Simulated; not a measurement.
## KPF6 (R-3): the host for defect calculations

Aim: the runs on the perfect crystal KPF6 (R-3) that a defect calculation needs first.

Program: an electronic-structure code. Level of theory: plane-wave PAW DFT, PBEsol; relaxation of the defect-free supercell from random displacements, a test of the host's stability. Results are calculated unless marked as measured.

**1. The starting structure**

The cell holds 64 atoms: 8 K, 8 P and 48 F. Its edges and angles: a = 9.665 Å, b = 9.665 Å, c = 9.665 Å, α = 98.2°, β = 98.2°, γ = 98.2°.

**2. Defect free supercell relaxed from displaced atoms**

The input displaces the atoms at random before the relaxation, so that it can leave a symmetric saddle if there is one.

File pristine.rattled/input.yaml:

```yaml
crystal:
  lattice:
    - [7.3058862786, 4.2180554096, 4.7173913602]
    - [-7.3058862786, 4.2180554096, 4.7173913602]
    - [0.0, -8.4361108192, 4.7173913602]
  atoms:
    - { symbol: K, position: [0.25, 0.25, 0.25] }
    - { symbol: P, position: [0.0, 0.0, 0.0] }
    - { symbol: F, position: [0.1244972836, 0.4625153758, 0.1134201558] }
    - { symbol: F, position: [0.1134201558, 0.1244972836, 0.4625153758] }
    - { symbol: F, position: [0.0374846242, 0.3865798443, 0.3755027164] }
    - { symbol: F, position: [0.3865798443, 0.3755027164, 0.0374846242] }
    - { symbol: F, position: [0.3755027164, 0.0374846242, 0.3865798443] }
    - { symbol: F, position: [0.4625153758, 0.1134201558, 0.1244972836] }
    - { symbol: K, position: [0.25, 0.25, 0.75] }
    - { symbol: P, position: [0.0, 0.0, 0.5] }
    - { symbol: F, position: [0.1244972836, 0.4625153758, 0.6134201558] }
    - { symbol: F, position: [0.1134201558, 0.1244972836, 0.9625153758] }
    - { symbol: F, position: [0.0374846242, 0.3865798443, 0.8755027164] }
    - { symbol: F, position: [0.3865798443, 0.3755027164, 0.5374846242] }
    - { symbol: F, position: [0.3755027164, 0.0374846242, 0.8865798442] }
    - { symbol: F, position: [0.4625153758, 0.1134201558, 0.6244972836] }
    - { symbol: K, position: [0.25, 0.75, 0.25] }
    - { symbol: P, position: [0.0, 0.5, 0.0] }
    - { symbol: F, position: [0.1244972836, 0.9625153758, 0.1134201558] }
    - { symbol: F, position: [0.1134201558, 0.6244972836, 0.4625153758] }
    - { symbol: F, position: [0.0374846242, 0.8865798442, 0.3755027164] }
    - { symbol: F, position: [0.3865798443, 0.8755027164, 0.0374846242] }
    - { symbol: F, position: [0.3755027164, 0.5374846242, 0.3865798443] }
    - { symbol: F, position: [0.4625153758, 0.6134201558, 0.1244972836] }
    - { symbol: K, position: [0.25, 0.75, 0.75] }
    - { symbol: P, position: [0.0, 0.5, 0.5] }
    - { symbol: F, position: [0.1244972836, 0.9625153758, 0.6134201558] }
    - { symbol: F, position: [0.1134201558, 0.6244972836, 0.9625153758] }
    - { symbol: F, position: [0.0374846242, 0.8865798442, 0.8755027164] }
    - { symbol: F, position: [0.3865798443, 0.8755027164, 0.5374846242] }
    - { symbol: F, position: [0.3755027164, 0.5374846242, 0.8865798442] }
    - { symbol: F, position: [0.4625153758, 0.6134201558, 0.6244972836] }
    - { symbol: K, position: [0.75, 0.25, 0.25] }
    - { symbol: P, position: [0.5, 0.0, 0.0] }
    - { symbol: F, position: [0.6244972836, 0.4625153758, 0.1134201558] }
    - { symbol: F, position: [0.6134201558, 0.1244972836, 0.4625153758] }
    - { symbol: F, position: [0.5374846242, 0.3865798443, 0.3755027164] }
    - { symbol: F, position: [0.8865798442, 0.3755027164, 0.0374846242] }
    - { symbol: F, position: [0.8755027164, 0.0374846242, 0.3865798443] }
    - { symbol: F, position: [0.9625153758, 0.1134201558, 0.1244972836] }
    - { symbol: K, position: [0.75, 0.25, 0.75] }
    - { symbol: P, position: [0.5, 0.0, 0.5] }
    - { symbol: F, position: [0.6244972836, 0.4625153758, 0.6134201558] }
    - { symbol: F, position: [0.6134201558, 0.1244972836, 0.9625153758] }
    - { symbol: F, position: [0.5374846242, 0.3865798443, 0.8755027164] }
    - { symbol: F, position: [0.8865798442, 0.3755027164, 0.5374846242] }
    - { symbol: F, position: [0.8755027164, 0.0374846242, 0.8865798442] }
    - { symbol: F, position: [0.9625153758, 0.1134201558, 0.6244972836] }
    - { symbol: K, position: [0.75, 0.75, 0.25] }
    - { symbol: P, position: [0.5, 0.5, 0.0] }
    - { symbol: F, position: [0.6244972836, 0.9625153758, 0.1134201558] }
    - { symbol: F, position: [0.6134201558, 0.6244972836, 0.4625153758] }
    - { symbol: F, position: [0.5374846242, 0.8865798442, 0.3755027164] }
    - { symbol: F, position: [0.8865798442, 0.8755027164, 0.0374846242] }
    - { symbol: F, position: [0.8755027164, 0.5374846242, 0.3865798443] }
    - { symbol: F, position: [0.9625153758, 0.6134201558, 0.1244972836] }
    - { symbol: K, position: [0.75, 0.75, 0.75] }
    - { symbol: P, position: [0.5, 0.5, 0.5] }
    - { symbol: F, position: [0.6244972836, 0.9625153758, 0.6134201558] }
    - { symbol: F, position: [0.6134201558, 0.6244972836, 0.9625153758] }
    - { symbol: F, position: [0.5374846242, 0.8865798442, 0.8755027164] }
    - { symbol: F, position: [0.8865798442, 0.8755027164, 0.5374846242] }
    - { symbol: F, position: [0.8755027164, 0.5374846242, 0.8865798442] }
    - { symbol: F, position: [0.9625153758, 0.6134201558, 0.6244972836] }
basis:
  ecutwfc: 420
  xc_grid: 2
hamiltonian:
  xc: pbesol
kpoints:
  mp_grid: { grid: [1, 1, 1] }
scf:
  occupations: { method: fermi_dirac, width: 0.01 }
  max_iter: 80
output:
  forces: true
relax:
  f_tol: 0.01
  max_steps: 120
  random_displacement: { amplitude: 0.08, seed: 9760 }
checkpoint:
  write: "../pristine.rattled.run"
  compress: false
  write_wavefunctions: false
  write_every: 100000
```

Launch:

```
$ dft run input.yaml --threads 4 --pin off --max-ram 7536MiB --backend cpu --events-out ev --progress --plain --runs-dir out
```

Numbers of over 12 decimals in the logs are rounded to 6 here.

What it wrote:

```text
[... repeated set-up lines and file paths are left out, and long positions are rounded to six places ...]
Engine: dft, aarch64-unknown-linux-gnu
Pseudopotentials: kind: paw
Pseudopotential: K, paw, valence charge 9, recommended cutoff 420 eV (normal), K.paw
Pseudopotential: P, paw, valence charge 5, recommended cutoff 420 eV (normal), P.paw
Pseudopotential: F, paw, valence charge 7, recommended cutoff 420 eV (normal), F.paw
Functional definition: PBEsol
  exchange = pbesol_x
  correlation = pbesol_c
Crystal: 64 atoms, lattice volume = 872.245 Å³
Basis set: ecut = 420 eV, 17013 PW (Γ), exchange–correlation on 144×144×144 points (8 copies of the dense FFT grid, shifted against one another)
Bands: 288, of which v1, the nominal top of the filled ones, is band 224 counted from 1 (223 counted from 0)
Symmetry: 1 space group operations
k-points: 1
Non-local potential: K, projectors of the file, l = 0: 3, l = 1: 2, l = 2: 2
Non-local potential: P, projectors of the file, l = 0: 2, l = 1: 2, l = 2: 2
Non-local potential: F, projectors of the file, l = 0: 2, l = 1: 2, l = 2: 1
PAW form: soft (Blöchl's): semilocal exchange-correlation on the pseudo side does not see the compensation charge
PAW frozen core: K, regenerated for the run's functional, and the local potential with it (the file was generated under x = pbe(κ = 0.804, μ = 0.219515), c = pbe(β = 0.066725))
PAW frozen core: P, regenerated for the run's functional, and the local potential with it (the file was generated under x = pbe(κ = 0.804, μ = 0.219515), c = pbe(β = 0.066725))
PAW frozen core: F, regenerated for the run's functional, and the local potential with it (the file was generated under x = pbe(κ = 0.804, μ = 0.219515), c = pbe(β = 0.066725))
PAW one-centre angular grid: K, 110 points (default); XC on 64 Gauss nodes
PAW one-centre angular grid: P, 110 points (default); XC on 64 Gauss nodes
PAW one-centre angular grid: F, 110 points (default); XC on 64 Gauss nodes
Initial density: superposition of atomic densities (neutral atoms: chi_scale 0, normalization atom), corrected by the library's trained network
Initial wavefunctions: pseudopotential atomic-orbital guess
Functional: x = pbesol(κ = 0.804, μ = 0.123457), c = pbesol(β = 0.046)
SCF iter   1: F=—  HF=-56514.117436 eV  |F-HF|=—  |Δ(HF+E_count)|=         —  Δρ=1.25e-2  dr2=7.87e-1  ethr=1.77e-3  ⟨swp⟩=9.0  Hψ=1569  notcnv=0  defer=47
preconditioner: auto → Resta (q_TF=auto, 2.442 Å⁻¹)  ε∞=2.9  [insulator: Δε(μ)=6.440 eV  Ē_g=19.537 eV  σ=0.010 eV  W_gap=1.00  n_scr=212 (ndim 8)  ℏωp=26.6 eV  f_vac=0.180  D(μ)=0.00/eV (n_scr^D=0)  ε∞_Penn≈2.9]
SCF iter   2: F=—  HF=-56513.866656 eV  |F-HF|=—  |Δ(HF+E_count)|=   2.51e-1  Δρ=1.83e-3  dr2=1.10e-2  ethr=1.76e-4  ⟨swp⟩=3.0  Hψ=532  notcnv=0  defer=56
SCF iter   3: F=—  HF=-56513.867139 eV  |F-HF|=—  |Δ(HF+E_count)|=   4.83e-4  Δρ=8.66e-4  dr2=3.72e-3  ethr=2.47e-6  ⟨swp⟩=3.0  Hψ=467  notcnv=0  defer=56
SCF iter   4: F=—  HF=-56513.868505 eV  |F-HF|=—  |Δ(HF+E_count)|=   1.37e-3  Δρ=5.59e-4  dr2=1.50e-3  ethr=8.30e-7  ⟨swp⟩=3.0  Hψ=411  notcnv=0  defer=56
SCF iter   5: F=—  HF=-56513.870306 eV  |F-HF|=—  |Δ(HF+E_count)|=   1.80e-3  Δρ=1.61e-4  dr2=1.12e-4  ethr=3.34e-7  ⟨swp⟩=2.0  Hψ=455  notcnv=0  defer=56
SCF iter   6: F=—  HF=-56513.870315 eV  |F-HF|=—  |Δ(HF+E_count)|=   8.57e-6  Δρ=3.55e-5  dr2=7.36e-6  ethr=2.50e-8  ⟨swp⟩=2.0  Hψ=426  notcnv=0  defer=56
SCF iter   7: F=-56513.870314 eV  HF=-56513.870315 eV  |F-HF|=1.01e-6  |Δ(HF+E_count)|=   4.00e-7  Δρ=1.87e-5  dr2=1.66e-6  ethr=5.58e-10  ⟨swp⟩=5.0  Hψ=945  notcnv=0
SCF 1 converged in 7 iterations: F = -56513.870314 eV  dr2 = 1.66e-6
  greatest PAW one-centre occupation: 0.986 electrons in one spin orbital (limit 2), on the K atom at site 56 (counted from 0), in its partial waves of l = 0
relax step   1: F+E_penalty+E_count = -56513.87031407 eV  Δ(F+E_penalty+E_count) = +0.000e0 eV  max|allowed force component| = 5.062e0 eV/Å  Δτ_max = 0.0000 Å  (7 SCF iters, dr2 threshold 2.50e-6 eV, accepted)
[... the SCF cycles and remarks between the steps are left out from here to the last step ...]
relax step   2: F+E_penalty+E_count = -56515.86653671 eV  Δ(F+E_penalty+E_count) = -1.996e0 eV  max|allowed force component| = 3.624e0 eV/Å  Δτ_max = 0.1915 Å  (7 SCF iters, dr2 threshold 1.00e-4 eV, accepted)
relax step   3: F+E_penalty+E_count = -56517.27678582 eV  Δ(F+E_penalty+E_count) = -1.410e0 eV  max|allowed force component| = 1.171e0 eV/Å  Δτ_max = 0.1423 Å  (7 SCF iters, dr2 threshold 1.00e-4 eV, accepted)
relax step   4: F+E_penalty+E_count = -56517.52684119 eV  Δ(F+E_penalty+E_count) = -2.501e-1 eV  max|allowed force component| = 3.329e-2 eV/Å  Δτ_max = 0.1772 Å  (7 SCF iters, dr2 threshold 1.00e-4 eV, accepted)
relax step   5: F+E_penalty+E_count = -56517.52684218 eV  Δ(F+E_penalty+E_count) = -9.929e-7 eV  max|allowed force component| = 3.302e-2 eV/Å  Δτ_max = 0.0000 Å  (4 SCF iters, accepted)
relax step   6: F+E_penalty+E_count = -56517.52981718 eV  Δ(F+E_penalty+E_count) = -2.975e-3 eV  max|allowed force component| = 2.822e-3 eV/Å  Δτ_max = 0.0299 Å  (8 SCF iters, accepted)
relax step   7: F+E_penalty+E_count = -56517.53013884 eV  Δ(F+E_penalty+E_count) = -3.217e-4 eV  max|allowed force component| = 1.220e-2 eV/Å  Δτ_max = 0.0136 Å  (6 SCF iters, accepted)
SCF iter   1: F=—  HF=-56517.528444 eV  |F-HF|=—  |Δ(HF+E_count)|=         —  Δρ=7.52e-4  dr2=1.15e-3  ethr=2.41e-6  ⟨swp⟩=4.0  Hψ=574  notcnv=0  defer=56
SCF iter   2: F=—  HF=-56517.528288 eV  |F-HF|=—  |Δ(HF+E_count)|=   1.56e-4  Δρ=3.66e-4  dr2=2.23e-4  ethr=2.57e-7  ⟨swp⟩=2.0  Hψ=488  notcnv=0  defer=56
SCF iter   3: F=—  HF=-56517.528332 eV  |F-HF|=—  |Δ(HF+E_count)|=   4.44e-5  Δρ=5.35e-5  dr2=9.65e-6  ethr=4.97e-8  ⟨swp⟩=2.0  Hψ=408  notcnv=0  defer=56
SCF iter   4: F=—  HF=-56517.530183 eV  |F-HF|=—  |Δ(HF+E_count)|=   1.85e-3  Δρ=2.14e-5  dr2=2.38e-6  ethr=2.15e-9  ⟨swp⟩=2.0  Hψ=440  notcnv=0  defer=56
SCF iter   5: F=—  HF=-56517.530183 eV  |F-HF|=—  |Δ(HF+E_count)|=   4.36e-7  Δρ=5.58e-6  dr2=1.85e-7  ethr=5.31e-10  ⟨swp⟩=2.0  Hψ=429  notcnv=0  defer=56
SCF iter   6: F=-56517.530183 eV  HF=-56517.530183 eV  |F-HF|=1.30e-8  |Δ(HF+E_count)|=   7.35e-8  Δρ=2.02e-6  dr2=2.50e-8  ethr=2.23e-11  ⟨swp⟩=4.0  Hψ=812  notcnv=0
SCF 8 converged in 6 iterations: F = -56517.530183 eV  dr2 = 2.50e-8
relax step   8: F+E_penalty+E_count = -56517.53018283 eV  Δ(F+E_penalty+E_count) = -4.399e-5 eV  max|allowed force component| = 7.172e-3 eV/Å  Δτ_max = 0.0058 Å  (6 SCF iters, accepted)
SCF converged after 6 iterations
Free energy (F): -56517.530183 eV
Harris-Foulkes:  -56517.530183 eV  (|F-HF|=1.30e-8)
Internal energy: -56517.530183 eV  (E = F + TS)
E sigma→0 (E₀):  -56517.530183 eV
Fermi energy:    4.121003 eV
--- Per-component energies (eV) ---
  E_band       = -3483.611049
  E_kinetic    = 12615.872055
  E_local      = -38078.672424  (includes V_loc(G=0)·N_el)
  E_nonlocal   = 3870.417331
  E_hartree    = 14129.892379
  E_xc         = -5350.033364
  E_vxc        = -6689.187149  (∫ρ·V_xc dr)
  E_paw        = -19825.938498  (= ΣΔE_a)
  E_vpaw       = -3461.921199  (= ΣTr[D̂ρ^β])
  E_aug_tail   = 0.099317  (compensation charges beyond the density's cutoff)
  E_ewald      = -23882.436076
  E_core_change = 3.269096  (= ΣΔE_core)
  E_smearing   = -0.000000  (= −TS)
  E_closure    = 0.000000  (closes the sum)
  Σ components = -56517.530183   (vs F -56517.530183, Δ=0.00e0)
--- Forces (eV/Å), atoms counted from 1 ---
  atom   1  K      0.00162217    -0.00037164    -0.00391398
  atom   2  P     -0.00006076     0.00215337     0.00717212
  atom   3  F      0.00143398    -0.00029915    -0.00040745
  atom   4  F     -0.00002082     0.00226477     0.00112210
  atom   5  F     -0.00008829    -0.00006437     0.00052103
  atom   6  F     -0.00117528     0.00139687     0.00191118
  atom   7  F      0.00016916    -0.00023274    -0.00022712
  atom   8  F     -0.00154524     0.00105532    -0.00039736
  atom   9  K      0.00266294    -0.00254377    -0.00058523
  atom  10  P     -0.00102821     0.00156635    -0.00594623
  atom  11  F     -0.00121685     0.00009441    -0.00041458
  atom  12  F     -0.00089610    -0.00093650    -0.00151795
  atom  13  F      0.00087475    -0.00054719     0.00125364
  atom  14  F     -0.00150396     0.00040958     0.00063274
  atom  15  F     -0.00053210     0.00057798     0.00061759
  atom  16  F      0.00015402     0.00096705     0.00021049
  atom  17  K     -0.00122783     0.00090745     0.00350629
  atom  18  P     -0.00473210    -0.00085992     0.00100852
  atom  19  F     -0.00050374    -0.00024746    -0.00190719
  atom  20  F     -0.00000055    -0.00037308    -0.00082318
  atom  21  F      0.00107201    -0.00033781     0.00020359
  atom  22  F     -0.00017076    -0.00043187    -0.00101732
  atom  23  F     -0.00164314     0.00173718    -0.00150939
  atom  24  F     -0.00021969     0.00033851     0.00052279
  atom  25  K     -0.00039001     0.00077399     0.00335805
  atom  26  P      0.00283099    -0.00063049     0.00118465
  atom  27  F     -0.00080403    -0.00103410    -0.00034132
  atom  28  F      0.00078500    -0.00120743    -0.00139972
  atom  29  F      0.00120957    -0.00041873    -0.00037875
  atom  30  F      0.00060590    -0.00033463    -0.00080450
  atom  31  F      0.00053475     0.00086836     0.00094118
  atom  32  F      0.00024079     0.00272978    -0.00180462
  atom  33  K      0.00179146    -0.00147896    -0.00381140
  atom  34  P      0.00445072    -0.00261618     0.00231480
  atom  35  F      0.00170829    -0.00111850     0.00170796
  atom  36  F      0.00088385     0.00234413     0.00094936
  atom  37  F      0.00044881     0.00213897    -0.00014883
  atom  38  F     -0.00068810     0.00001046     0.00019340
  atom  39  F      0.00043891    -0.00038577     0.00039065
  atom  40  F     -0.00067951    -0.00047580     0.00088445
[...]
atom  53  F      0.00197889    -0.00008381    -0.00022426
  atom  54  F     -0.00077166    -0.00248726    -0.00174679
  atom  55  F     -0.00130234     0.00091506    -0.00011898
  atom  56  F      0.00039942    -0.00067617     0.00043495
  atom  57  K     -0.00208931     0.00163692     0.00127524
  atom  58  P      0.00324877    -0.00286747     0.00330506
  atom  59  F     -0.00019294    -0.00055789    -0.00113322
  atom  60  F      0.00000033     0.00132389     0.00029096
  atom  61  F     -0.00038974    -0.00010973    -0.00124454
  atom  62  F     -0.00024903     0.00046452     0.00085217
  atom  63  F      0.00049365     0.00113927    -0.00077657
  atom  64  F     -0.00037792    -0.00004878    -0.00135005
  max |Σ_I F_I| component: 1.14e-5 eV/Å
--- Relaxed structure (8 steps of the walk, 8 accepted, 0 SCFs on fresh bases) ---
  F+E_penalty+E_count = -56517.53018283 eV   max|allowed force component| = 7.172e-3 eV/Å
  atoms:
    - { symbol: K, position: [0.249867, 0.250420, 0.250211] }
    - { symbol: P, position: [-0.000193, 0.000318, -4.520138865481972e-5] }
    - { symbol: F, position: [0.123573, 0.462863, 0.114294] }
    - { symbol: F, position: [0.114181, 0.123980, 0.462597] }
    - { symbol: F, position: [0.037222, 0.385971, 0.376386] }
    - { symbol: F, position: [0.385538, 0.376587, 0.037676] }
    - { symbol: F, position: [0.376130, 0.037745, 0.385959] }
    - { symbol: F, position: [0.462237, 0.114546, 0.123899] }
    - { symbol: K, position: [0.249827, 0.250591, 0.749920] }
    - { symbol: P, position: [-0.000115, 0.000324, 0.500139] }
    - { symbol: F, position: [0.123505, 0.462777, 0.614318] }
    - { symbol: F, position: [0.114131, 0.123991, 0.962472] }
    - { symbol: F, position: [0.037350, 0.386062, 0.876323] }
    - { symbol: F, position: [0.385489, 0.376496, 0.537858] }
    - { symbol: F, position: [0.376130, 0.037891, 0.885896] }
    - { symbol: F, position: [0.462262, 0.114426, 0.623936] }
    - { symbol: K, position: [0.249747, 0.750208, 0.250000] }
    - { symbol: P, position: [-0.000132, 0.500340, 2.1364572988347152e-5] }
    - { symbol: F, position: [0.123453, 0.962812, 0.114301] }
    - { symbol: F, position: [0.114024, 0.623938, 0.462468] }
    - { symbol: F, position: [0.037400, 0.886018, 0.376464] }
    - { symbol: F, position: [0.385468, 0.876612, 0.037622] }
    - { symbol: F, position: [0.375957, 0.537749, 0.386113] }
    - { symbol: F, position: [0.462198, 0.614547, 0.123948] }
    - { symbol: K, position: [0.249676, 0.750300, 0.750005] }
    - { symbol: P, position: [-0.000228, 0.500297, 0.500080] }
    - { symbol: F, position: [0.123562, 0.962809, 0.614423] }
    - { symbol: F, position: [0.114105, 0.624031, 0.962451] }
    - { symbol: F, position: [0.037368, 0.886029, 0.876310] }
    - { symbol: F, position: [0.385537, 0.876482, 0.537713] }
    - { symbol: F, position: [0.376077, 0.537888, 0.885971] }
    - { symbol: F, position: [0.462232, 0.614452, 0.624069] }
    - { symbol: K, position: [0.749825, 0.250499, 0.250174] }
    - { symbol: P, position: [0.499768, 0.000324, 0.000164] }
    - { symbol: F, position: [0.623472, 0.462826, 0.114481] }
    - { symbol: F, position: [0.614074, 0.123918, 0.462744] }
    - { symbol: F, position: [0.537171, 0.385957, 0.376572] }
    - { symbol: F, position: [0.885619, 0.376665, 0.037596] }
    - { symbol: F, position: [0.876224, 0.037844, 0.385819] }
    - { symbol: F, position: [0.962227, 0.114600, 0.123597] }
    - { symbol: K, position: [0.749904, 0.250501, 0.750181] }
    - { symbol: P, position: [0.499815, 0.000191, 0.500223] }
    - { symbol: F, position: [0.623458, 0.462694, 0.614500] }
    - { symbol: F, position: [0.614088, 0.124033, 0.962741] }
    - { symbol: F, position: [0.537358, 0.386157, 0.876499] }
    - { symbol: F, position: [0.885523, 0.376642, 0.537695] }
    - { symbol: F, position: [0.876164, 0.037840, 0.885634] }
    - { symbol: F, position: [0.962355, 0.114636, 0.623770] }
    - { symbol: K, position: [0.749875, 0.750227, 0.250000] }
    - { symbol: P, position: [0.499777, 0.500360, 0.000222] }
    - { symbol: F, position: [0.623422, 0.962732, 0.114447] }
    - { symbol: F, position: [0.613924, 0.623924, 0.462729] }
    - { symbol: F, position: [0.537338, 0.885962, 0.376505] }
    - { symbol: F, position: [0.885514, 0.876634, 0.037452] }
    - { symbol: F, position: [0.876040, 0.537794, 0.385839] }
    - { symbol: F, position: [0.962346, 0.614640, 0.123699] }
    - { symbol: K, position: [0.749764, 0.750127, 0.750217] }
    - { symbol: P, position: [0.499703, 0.500230, 0.500295] }
    - { symbol: F, position: [0.623507, 0.962660, 0.614479] }
    - { symbol: F, position: [0.614033, 0.624105, 0.962773] }
    - { symbol: F, position: [0.537342, 0.886089, 0.876474] }
    - { symbol: F, position: [0.885588, 0.876661, 0.537667] }
    - { symbol: F, position: [0.876130, 0.537852, 0.885780] }
    - { symbol: F, position: [0.962331, 0.614617, 0.623775] }
```

Elapsed: 2.2 min, on 4 threads of Arm Neoverse N1, shared host; peak memory 1 GiB.

Relaxation path:

| step | energy less that of the first step (eV) | largest force component (eV/Å) |
| --- | --- | --- |
| 1 | 0.0000 | 5.0621 |
| 2 | -1.9962 | 3.6244 |
| 3 | -3.4065 | 1.1713 |
| 4 | -3.6565 | 0.0333 |
| 5 | -3.6565 | 0.0330 |
| 6 | -3.6595 | 0.0028 |
| 7 | -3.6598 | 0.0122 |
| 8 | -3.6599 | 0.0072 |

The atoms that moved most (Å, from the sites as typed, ahead of the random displacement, the mean shift of all atoms taken out):

| atom | dx | dy | dz | length |
| --- | --- | --- | --- | --- |
| F47 | 0.006 | 0.013 | -0.001 | 0.014 |
| F40 | -0.007 | 0.012 | -0.001 | 0.014 |
| F37 | 0.006 | -0.012 | 0.000 | 0.014 |
| F56 | -0.006 | 0.012 | 0.000 | 0.014 |
| F39 | 0.006 | 0.012 | 0.000 | 0.013 |
| F43 | -0.005 | -0.012 | 0.000 | 0.013 |
| F53 | 0.007 | -0.011 | 0.000 | 0.013 |
| F4 | 0.013 | 0.001 | 0.000 | 0.013 |

The relaxation ends 57 meV an atom lower than the displaced start, with a largest force component of 0.0072 eV/Å.

**3. Outcome**

```yaml
symmetric_supercell_less_the_displaced_and_relaxed_one: 0.000 eV
```

In words: The energy fell by 3.660 eV from the randomly displaced start; against the sites as typed, F47 ends farthest off, by 0.01 Å, once the mean shift is taken out. The displaced cell ends within 0.01 eV of the symmetric one, so no lower structure shows in this supercell. All at zero temperature.

[Logs are printed without paths, hosts, clocks, repeated set-up lines and the standing remarks that a program may print on its own settings, such as how far it seeks lower states.]

[Hosts, paths, dates, database ids (printed as entryN), source tags and the programs' standing remarks are cut or masked in the printed files.]

[Runs of the host that timed out are not shown.]

[For some hosts the program warned that the k-mesh of the response run may be too coarse for force constants and the static dielectric constant; such warnings are not always shown.]
